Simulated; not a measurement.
# Be_Ga (+1) in a 72-atom cell of GaN (P6_3mc), part 2 of 2

Aim: the structure, spin and electronic states of Be_Ga in GaN (P6_3mc) with charge +1. The model is a cell of 72 host atoms with 1 Ga taken out and 1 Be put in.

Plane-wave PAW DFT, r2SCAN; relaxation and single points of a defect supercell at fixed charge in a uniform background.

So far: Set-up; Relaxation, r2SCAN.

**2. Relaxation, r2SCAN (continued)**

Level of this step: plane-wave PAW DFT, r2SCAN; relaxation of all atoms of a defect supercell at fixed charge in a uniform background; PAW set soft_1.

Relaxation path:

```tsv
step	energy less that of the first step (eV)	largest force component (eV/Å)
1	0.0000	1.7649
2	-1.5664	0.9084
3	-1.8796	0.7750
4	-2.0330	0.1843
5	-2.0346	0.1701
6	-2.0458	0.0323
7	-2.0461	0.0087
```

The atoms that moved most (Å, from the sites as typed, ahead of the random displacement, the mean shift of all atoms taken out):

```tsv
atom	dx	dy	dz	length
N40	-0.001	0.000	-0.127	0.127
N11	0.093	0.060	0.039	0.117
N43	-0.005	-0.111	0.038	0.117
N35	-0.074	0.043	0.029	0.091
Be34	-0.050	0.030	0.039	0.070
Ga9	0.033	0.008	0.053	0.063
Ga41	0.010	-0.034	0.052	0.063
Ga45	0.013	-0.039	-0.040	0.058
```

The largest force component ends at 0.0087 eV/Å, within the tolerance of 0.02 eV/Å. The energy fell by 2.05 eV, counted from the randomly displaced start.

Neighbours of Be34 at the end:

```tsv
atom	distance (Å)
N40	1.788
N43	1.814
N11	1.815
N35	1.923
Ga45	3.073
Ga13	3.076
Ga42	3.102
Ga10	3.104
Ga41	3.131
Ga37	3.131
Ga9	3.132
Ga66	3.141
Ga2	3.141
```

**3. Levels and charges at this geometry**

The relaxed structure is kept and the sampling changed to a 2×2×2 shifted mesh. This run also reports how far each state near the gap is spread.

The sampling is now a 2×2×2 shifted mesh.

Contents of qp1.point/input.yaml:

```yaml
crystal:
  checkpoint: "../qp1.relax.run"
  host: checkpoint
total_charge: 1
basis:
  ecutwfc: 500
  xc_grid: 2
hamiltonian:
  xc: r2scan
  pseudopotentials: { kind: paw, paw: { folder: soft_1 } }
kpoints:
  mp_grid: { grid: [2, 2, 2], shift: [0.5, 0.5, 0.5] }
scf:
  occupations: { method: fermi_dirac, width: 0.01 }
  max_iter: 60
output:
  forces: true
  eigenvalues: true
  charged_corrections:
    epsilon: [5.83, 5.83, 6.02]
    static_epsilon: [10.1, 10.1, 11.19]
    defect_position: [0.444444, 0.555556, 0.499553]
  eigenstates: { localisation: true }
  populations: true
  band_densities: [{ bands: [v1, v1] }, { bands: [c1, c1] }]
  write_density: true
  write_potential: true
  volumetric_format: npy
checkpoint:
  read: "../qp1.relax.run"
  write: "../qp1.point.run"
  compress: false
  write_wavefunctions: false
  write_every: 100000
```

Started as:

```sh
dft run input.yaml --threads 4 --pin off --max-ram 15073MiB --backend cpu --events-out ev --progress --plain --runs-dir out
```

Numbers of over 12 decimals in the logs are rounded to 6 here.

Output:

```text
[...]
crystal.checkpoint: the structure is that of <dir>, a `relax` run, at its step 7: its result, under r2scan at a charge of 1 e; 72 atoms read, 0 with a starting moment; crystal.structure_sha256 for this input is
[...]
Crystal: 72 atoms, lattice volume = 818.845 Å³
Basis set: ecut = 500 eV, 20899 PW (Γ), exchange–correlation on 144×144×160 points (8 copies of the dense FFT grid, shifted against one another)
Bands: 390, of which v1, the nominal top of the filled ones, is band 318 counted from 1 (317 counted from 0)
Symmetry: 1 space group operations
[...]
k-points: 4 of 8 (time reversal used)
[...]
Stability of the state it starts from, as read at its close in the unpolarized treatment: not read negative (Ritz values of 1 − χ₀K, real part plus size of imaginary part, from 1.1 to 1.3, by its mixing steps under no symmetry)
[...]
SCF iter   9: F=-146660.880121 eV  HF=-146660.880122 eV  |F-HF|=2.95e-8  |Δ(HF+E_count)|=   6.94e-8  Δρ=2.35e-6  dr2=5.75e-8  dr2_τ=5.34e-9  ethr=1.57e-11  ⟨swp⟩=7.0  Hψ=8084  notcnv=0
SCF 1 converged in 9 iterations: F = -146660.880121 eV  dr2 = 5.75e-8
[...]
SCF converged after 9 iterations
Free energy (F): -146660.880121 eV
[...]
Internal energy: -146660.873861 eV  (E = F + TS)
E sigma→0 (E₀):  -146660.876991 eV
Entropy (-TS):   -0.006260 eV (-0.087 meV/atom)
Fermi energy:    9.042915 eV
[...]
--- Forces (eV/Å), atoms counted from 1 ---
  atom   1  Ga    -0.04399407     0.03998762    -0.01377153
  atom   2  Ga     0.15557476    -0.04435200    -0.07301852
  [... 6 atoms left out ...]
  atom   9  Ga    -0.07406453     0.08551653    -0.02001937
  [... 1 atom left out ...]
  atom  11  N     -0.19803579     0.01075385     0.08769014
  [... 1 atom left out ...]
  atom  13  Ga    -0.13283274     0.14543952    -0.06354233
  [... 20 atoms left out ...]
  atom  34  Be     0.37322023    -0.22579330    -0.19323341
  atom  35  N     -0.18639899     0.10046211     0.10310505
  [... 1 atom left out ...]
  atom  37  Ga    -0.11500181     0.09234821    -0.10967405
  [... 2 atoms left out ...]
  atom  40  N      0.05887253    -0.03931131     0.13909666
  atom  41  Ga    -0.10936618     0.03554642    -0.01895827
  [... 1 atom left out ...]
  atom  43  N     -0.10273968     0.17002871     0.09263102
  [... 1 atom left out ...]
  atom  45  Ga    -0.18479739     0.05422041    -0.05753384
  [... 27 atoms left out ...]
  max |Σ_I F_I| component: 3.60e-3 eV/Å
[...]
F Makov-Payne    = n/a  (the rows are of the electrons' constant alone; dft place-levels tells what screens the charge)
[...]
--- Band table (eV) ---
[...]
[... further k-points left out ...]
--- Löwdin populations: 72 sites ---
  site symbol       q [e]
     0     Ga     12.1402
     1     Ga     12.1515
  [... 6 atoms left out ...]
     8     Ga     12.1538
  [... 1 atom left out ...]
    10      N      5.9446
  [... 1 atom left out ...]
    12     Ga     12.1532
  [... 20 atoms left out ...]
    33     Be      0.4300
    34      N      5.9150
  [... 1 atom left out ...]
    36     Ga     12.1518
  [... 2 atoms left out ...]
    39      N      5.9595
    40     Ga     12.1538
  [... 1 atom left out ...]
    42      N      5.9452
  [... 1 atom left out ...]
    44     Ga     12.1533
  [... 27 atoms left out ...]
  spilling = 0.002021 (of n_electrons = 636.000000)
--- Band densities, each state counted as filled ---
  window                                       electrons  max residual (eV)  cut levels
  bands: [v1, v1]                               2.000000             4.8e-8           0
  bands: [c1, c1]                               2.000000             1.5e-5           0
```

Wall time 3.2 min (4 threads of Arm Neoverse V1, shared host); peak memory 7.1 GiB.

Reading the cycles: dr2 is the Hartree energy of the density residual (eV), the measure of convergence; HF is the Harris–Foulkes estimate of the energy, which meets the free energy F at convergence.

Under r2SCAN at a 2×2×2 shifted mesh the largest force component on this structure is 0.37 eV/Å, so it isn't at rest in these settings.

States next to the filling edge at the first k-point, on the run's own zero (eigenstates.tsv). The participation number counts the atoms that a state is spread over, of 72; bands count from 0.

```tsv
spin	band	energy (eV)	occupation	participation	largest share on	share
both	313	8.629	2.00	42.8	N35	0.05
both	314	8.647	2.00	40.5	N43	0.06
both	315	8.695	2.00	43.3	N43	0.04
both	316	8.713	2.00	42.8	N35	0.06
both	317	8.910	2.00	45.2	N40	0.04
both	318	9.021	1.79	35.6	N35	0.09
both	319	13.122	0.00	68.8	N7	0.02
both	320	13.887	0.00	60.1	N23	0.03
both	321	13.949	0.00	59.0	N39	0.03
both	322	14.211	0.00	64.5	Ga22	0.02
both	323	14.229	0.00	66.0	Ga54	0.02
```

Löwdin populations of the atoms near the centre, and their excess over far atoms of the same element, which can also hold differences between inequivalent host sites (the log counts sites from 0):

```tsv
atom	distance from the centre (Å)	electrons	excess
Be34	0.07	0.430	-
N40	1.82	5.960	0.163
N43	1.83	5.945	0.149
N11	1.83	5.945	0.149
N35	1.86	5.915	0.119
Ga41	3.12	12.154	0.014
Ga45	3.12	12.153	0.013
Ga9	3.12	12.154	0.014
```

Valence density in the ac plane at fractional y = 0.556, through the centre, with atoms of Ga and N and Be within 0.45 Å of it. It is the smooth field of the valence electrons, not physical close to the nuclei.

Ten steps, logarithmic in the rise over the least value, from '_' (0 e/Å³) to '@' (31 e/Å³), each cell a mean:
```
..--##%%++::........--##%%++::........--##%%++::......
....::--::............::--::............::--::........
______________....______________....______________....
______________________________________________________
______________________________________________________
....::::::..............::..............::::::........
..--======::........::====--::........--======::......
..--++++==::..____..--++++==::..____..--++++==::..____
..::--==--..______..::====--::______..::--==--..______
__..::::::..________..::::::..________..::::....______
__::==++--..__________....____________::==++--..______
..==%%@@##::......________________....++@@@@**::..____
..--##%%**::..........______..........==##%%++::......
....::--::..........________............::::..........
______________....______________....______________....
______________________________________________________
______________________________________________________
....::::::............::::::............::::::........
..--==++==::........--======::........--======::......
..--++++==::..____..--++++==::..____..--++++==::..____
..::--==--..______..::====--..______..::--==--..______
__..::::::..________..::::::..________..::::....______
__::==++--..________::==++--..________::==++--..______
..==%%@@##::..____..==%%@@**::..____..==%%@@**::..____
```
Columns run along a (9.5 Å), rows up along c (10.4 Å). Atoms in or near the plane, at fractional coordinates: Ga at (0.11, 0.50), N at (0.11, 0.19), Ga at (0.11, 0.00), N at (0.11, 0.69), Be at (0.44, 0.50), N at (0.44, 0.19), Ga at (0.44, 0.00), N at (0.44, 0.68), Ga at (0.77, 0.50), N at (0.78, 0.19), Ga at (0.78, 0.00), N at (0.78, 0.69).

Electrostatic potential energy in the ac plane at fractional y = 0.556, through the centre, with atoms of Ga and N and Be within 0.45 Å of it. With pseudopotentials it is smooth inside the atoms' cores, unlike the true potential.

Ten even steps from '_' (-34 eV) to '@' (38 eV), each cell a mean:
```
++++%%@@##++++****++**@@@@##++++****++**@@@@##++++****
++++++++++++******++++++++++++******++++++++++++******
****++++++************++++++************++++++********
******************************************************
************++++++++**********++++++************++++++
++**++++++++++====++********++++====++**++++++++++====
++==..__::++++++++++++::..--++++++++++==..__::++++++++
**--____..++**++++**--____..++**++++**--____..++**++++
**++--::==**********++::..--**********++--::==********
**++++==++++**********++++++**********++++==++********
++++**##**++********++----==********++++####++++******
++**@@@@@@++++****++--____::++******++##@@@@%%++++****
++++%%@@%%++++******==::..--++******++**@@@@##++++****
**++++++++++********++++++++********++++++++++++******
****++++++******************************++++++********
******************************************************
************++++++++**********++++++++**********++++++
++**++++++++++====++**++++++++++====++**++++++++++====
++==..__::++++++++++==..__::++++++++++==..__::++++++++
**--____..++**++****--____..++**++****--____..++**++++
**++--::==**********++--::--**********++--::==********
**++++==++**********++++==++**********++++==++********
++++**##++++++****++++**##++++******++++**##++++******
++**@@@@%%++++****++**@@@@%%++++****++**@@@@%%++++****
```
Columns run along a (9.5 Å; values clipped at the 3rd and 97th percentile), rows up along c (10.4 Å). Atoms in or near the plane, at fractional coordinates: Ga at (0.11, 0.50), N at (0.11, 0.19), Ga at (0.11, 0.00), N at (0.11, 0.69), Be at (0.44, 0.50), N at (0.44, 0.19), Ga at (0.44, 0.00), N at (0.44, 0.68), Ga at (0.77, 0.50), N at (0.78, 0.19), Ga at (0.78, 0.00), N at (0.78, 0.69).

From the caveats of place-levels on the r2SCAN run of this state at a 2×2×2 shifted mesh, each cut to its opening words:

- charge +1: it parts from the run at its places by a charge that spreads by about 3.2 Å along one vector (1.4 Å or more is wide), by its potential at epsilon [5.83, 5.83, [...]
- charge +1: a band-filling correction moves a carrier to the host's band edge, which changes its energy by -0.223 eV
- charge +1: its alignment with the host at atomic sites is doubtful: the mean over the far sites moves by +0.0597 eV from their farther parts to their nearer, more than [...]
- charge +1: the host's ions (past the first shell or, of a walk that freed a part, those that it held) aren't shown at rest: they stand up to 0.064 Å off their sites, 1.80 [...]
- charge +1: its sublattices stand up to 0.0090 Å off the host's, which by the two runs' forces adds about +0.01 eV to its energy against the host's, and moves the band [...]
- charge +1: its displacements don't fall off away from the defect: farther atoms stand 0.01 Å off the host's places

**4. Outcome**

| Item | Value |
| --- | --- |
| charge | +1 |
| total moment | none, the run has no spin polarisation |
| energy gained in the first finished relaxation of this state as set up | 2.05 eV, from the randomly displaced start |
| largest displacement from the ideal sites | 0.13 Å |
| neighbours of Be34 | N 1.79, N 1.81, N 1.82, N 1.92, Ga 3.07, Ga 3.08, Ga 3.10, Ga 3.10, Ga 3.13, Ga 3.13, Ga 3.13 Å |
| move of Be34 off its site | 0.07 Å |
| states at the filling edge | filled in part |

In words: At charge +1 the cell relaxes by 2.05 eV from its start (a figure that depends in part on that start) in its first finished relaxation; after the last one (r2SCAN) atoms stand up to 0.13 Å from the ideal sites. place-levels (r2SCAN) holds charge +1 at 0 μB (lowest) and 2 μB (0.07 eV over the lowest), and puts (+1/0) at 0.00 eV (with band filling) above the valence top, with a gap of 2.35 eV. The energy fell by 2.046 eV from the randomly displaced start; against the sites as typed, N40 ends farthest off, by 0.13 Å, once the mean shift is taken out. Against a neutral run at the same places, place-levels reads the difference in charge as wide (3.24 Å where it is widest against the cell, wide from 1.43 Å); the carrier so read can be that of either run. Under r2SCAN at a 2×2×2 shifted mesh, some levels at the filling edge are filled in part, under a smearing of 0.01 eV. Under r2SCAN at a 2×2×2 shifted mesh, the place-levels run that reads this state adds a band-filling term of -0.22 eV, which it does where it finds carriers beyond a band edge of the host. Limits: r2SCAN makes the gap too small and tends to spread out bound carriers; force components of up to 0.37 eV/Å remain in a run at the final settings.

[Logs are printed without paths, hosts, clocks, repeated set-up lines and the standing remarks that a program may print on its own settings, such as how far it seeks lower states.]

[Hosts, paths, dates, database ids (printed as entryN), source tags and the programs' standing remarks are cut or masked in the printed files.]

[A defect's name tells the site on which it was built; relaxed atoms can leave that site.]

[For some hosts the program warned that the k-mesh of the response run may be too coarse for force constants and the static dielectric constant; such warnings are not shown here.]
